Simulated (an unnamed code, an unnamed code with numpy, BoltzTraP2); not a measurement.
# Strain and the band edges of Al2O3 (Corundum), part 2 of 2

What does a small strain do to the gap and valleys of Al2O3 (Corundum)?

unnamed code; DFT LDA, scalar-relativistic, plane waves, PAW.

So far. Step 5 (Strained cell: uniform, -0.5 %): The pressure is -1.57 GPa.

## 8. Strained cell: along z, +0.5 % (continued)

From the run's Fermi level; bands 1 to 24 are filled. Levels at the listed points:

```
k1  k2  k3  band 22 (eV)  band 23 (eV)  band 24 (eV)  band 25 (eV)  band 26 (eV)  band 27 (eV)
 0   0   0        -3.093        -3.064        -3.064         3.064         5.915         7.416
 0   0   0        -3.093        -3.064        -3.064         3.064         5.915         7.416
```

## 9. Strained cell: along z, -0.5 %

The opposite sign, so that central differences cancel the even orders.

The cell differs from the one that the last finished run ended in (a 5.149 → 5.112 Å, b 5.149 → 5.112 Å, c 5.149 → 5.112 Å, α 55.1 → 55.5°, β 55.1 → 55.5°, γ 55.1 → 55.5°).

input.yaml reads:

```yaml
crystal:
  lattice:
    - [2.3802500188, 1.3742379891, 4.310207665]
    - [-2.3802500188, 1.3742379891, 4.310207665]
    - [0.0, -2.7484759782, 4.310207665]
  atoms:
    - { symbol: Al, position: [0.3520371643, 0.3520371643, 0.3520371643] }
    - { symbol: Al, position: [0.1479628357, 0.1479628357, 0.1479628357] }
    - { symbol: Al, position: [0.6479628357, 0.6479628357, 0.6479628357] }
    - { symbol: Al, position: [0.8520371643, 0.8520371643, 0.8520371643] }
    - { symbol: O, position: [0.5556425398, 0.9443574602, 0.25] }
    - { symbol: O, position: [0.25, 0.5556425398, 0.9443574602] }
    - { symbol: O, position: [0.9443574602, 0.25, 0.5556425398] }
    - { symbol: O, position: [0.4443574602, 0.0556425398, 0.75] }
    - { symbol: O, position: [0.75, 0.4443574602, 0.0556425398] }
    - { symbol: O, position: [0.0556425398, 0.75, 0.4443574602] }
kpoints:
  mp_grid: { grid: [6, 6, 6] }
hamiltonian:
  xc: lda
scf:
  occupations: { method: gaussian, width: 0.01 }
  n_extra_bands: 10
output:
  forces: true
  stress: true
  eigenvalues: true
  eigenstates: { kpoints: [[0.0, 0.0, 0.0], [0.0, 0.0, 0.0]] }
  write_potential: true
  volumetric_format: npy
relax:
  adjacent_minimum: "off"
  f_tol: 0.002
  max_steps: 30
```

Started as:

```
dft run input.yaml --threads 4 --pin off --max-ram 16384MiB --backend cpu --events-out ev --progress --plain --runs-dir out
```

Numbers of over 12 decimals in the logs are rounded to 6 here.

What it wrote:

```text
[...]
Crystal: 10 atoms, lattice volume = 84.593 Å³
Basis set: ecut = 420 eV, 1629 PW (Γ)
Bands: 34, of which v1, the nominal top of the filled ones, is band 24 counted from 1 (23 counted from 0)
Symmetry: 12 space group operations
[...]
k-points: 32 of 216
[...]
- { symbol: Al, position: [0.647815, 0.647815, 0.647815] }
    - { symbol: Al, position: [0.852185, 0.852185, 0.852185] }
    - { symbol: O, position: [0.555567, 0.944433, 0.25] }
    - { symbol: O, position: [0.25, 0.555567, 0.944433] }
    - { symbol: O, position: [0.944433, 0.250000, 0.555567] }
    - { symbol: O, position: [0.444433, 0.055567, 0.750000] }
    - { symbol: O, position: [0.750000, 0.444433, 0.055567] }
    - { symbol: O, position: [0.055567, 0.750000, 0.444433] }
[key lines of the parts left out:]
SCF converged after 3 iterations
Free energy (F): -5399.837977 eV
Fermi energy:    10.573831 eV
P = ⅓ Tr σ = -4.0845 GPa (-40.845 kbar)
```

Wall time 10 s (4 threads of Arm Neoverse N1, shared host); peak memory 0.4 GiB.

From the run's Fermi level; bands 1 to 24 are filled. Levels at the listed points:

```
k1  k2  k3  band 22 (eV)  band 23 (eV)  band 24 (eV)  band 25 (eV)  band 26 (eV)  band 27 (eV)
 0   0   0        -3.168        -3.168        -3.099         3.099         5.841         7.491
 0   0   0        -3.168        -3.168        -3.099         3.099         5.841         7.491
```

## 10. Deformation potentials

Levels of different cells share no zero. Differences between bands need none; single edges are taken against the potential at the nuclei.

This step: DFT LDA, scalar-relativistic, plane waves, PAW (unnamed code with numpy post-processing).

Numbers from this step:

- modulus for uniform scaling (Voigt): 236.6 GPa
- conduction volume potential: -11.17 eV, from the electrostatic potential at the nuclei
- valence volume potential: 1.193 eV, from the electrostatic potential at the nuclei
- longitudinal constants: 464.1, 464.1, 466.9 GPa, along x, y and z of the run's Cartesian frame, ions relaxed
- bulk modulus: 236.3 GPa
- volume deformation potential of the gap: -12.37 eV, dE_gap/dlnV
- pressure coefficient of the gap: 52.3 meV/GPa

Central differences at +-0.005; hydro per unit volume strain; mean over a degenerate set; potential at the nuclei: smooth potential under a Gaussian of 0.2 Å, mean over atoms; neither reference gives absolute potentials; axial rows are left out, since a level close to the edge can cross it under strain. Deformation, by row:

```
strain        band  point  kx (Å⁻¹)  ky (Å⁻¹)  kz (Å⁻¹)  dE/d(strain), from the electrostatic potential at the nuclei (eV)  the same from the deepest semicore band (eV)  lowest branch less the mean (eV)  highest branch less the mean (eV)
 hydro  conduction      Γ         0         0         0                                                             -11.17                                             -                                 -                                  -
 hydro     valence      Γ         0         0         0                                                              1.193                                             -                                 -                                  -
```

One per cent more volume, by uniform scaling, moves the gap of 6.18 eV by -124 meV.

## 11. What came out

```json
{
 "modulus for uniform scaling (Voigt)": "236.6 GPa",
 "conduction volume potential": "-11.17 eV, from the electrostatic potential at the nuclei",
 "valence volume potential": "1.193 eV, from the electrostatic potential at the nuclei",
 "longitudinal constants": "464.1, 464.1, 466.9 GPa, along x, y and z of the run's Cartesian frame, ions relaxed",
 "bulk modulus": "236.3 GPa",
 "volume deformation potential of the gap": "-12.37 eV, dE_gap/dlnV",
 "pressure coefficient of the gap": "52.3 meV/GPa"
}
```

What this shows: The gap changes by -12.37 eV per unit of uniform volume strain, and by 52 meV per GPa of hydrostatic pressure. Uniform shrinking of the cell opens the gap. Differences between bands need no reference. Shifts of a single edge depend on the reference, and the one used here is not absolute. The cell is held at the given size, where this functional leaves a pressure of -5.2 GPa; gaps, masses and elastic constants belong to that cell. Heavy hole masses rest on level differences of a few meV, which the changing plane-wave count disturbs at this cutoff; they can be off by a quarter.

Comparison with the measured values:

| quantity | measured | LDA |
| --- | --- | --- |
| band gap (least gap) (eV) | 8.7 | 6.18 (-2.52 eV) |

Measured values from pmc:5906618 (2018).

**Verdict.** The band gap is off by -2.52 eV: a clear miss. Local and semilocal functionals usually give gaps below the measured ones. An optical gap can lie under the band gap by the exciton's binding. Zero-point and thermal motion shift the measured gap.

[Launcher and loader lines and one remark on files are left out of these logs.]

[Logs are printed without paths, hosts, clocks, repeated set-up lines and the standing remarks that a program may print on its own settings, such as how far it seeks lower states.]

[Hosts, paths, dates, database ids (printed as entryN), source tags and the programs' standing remarks are cut or masked in the printed files.]
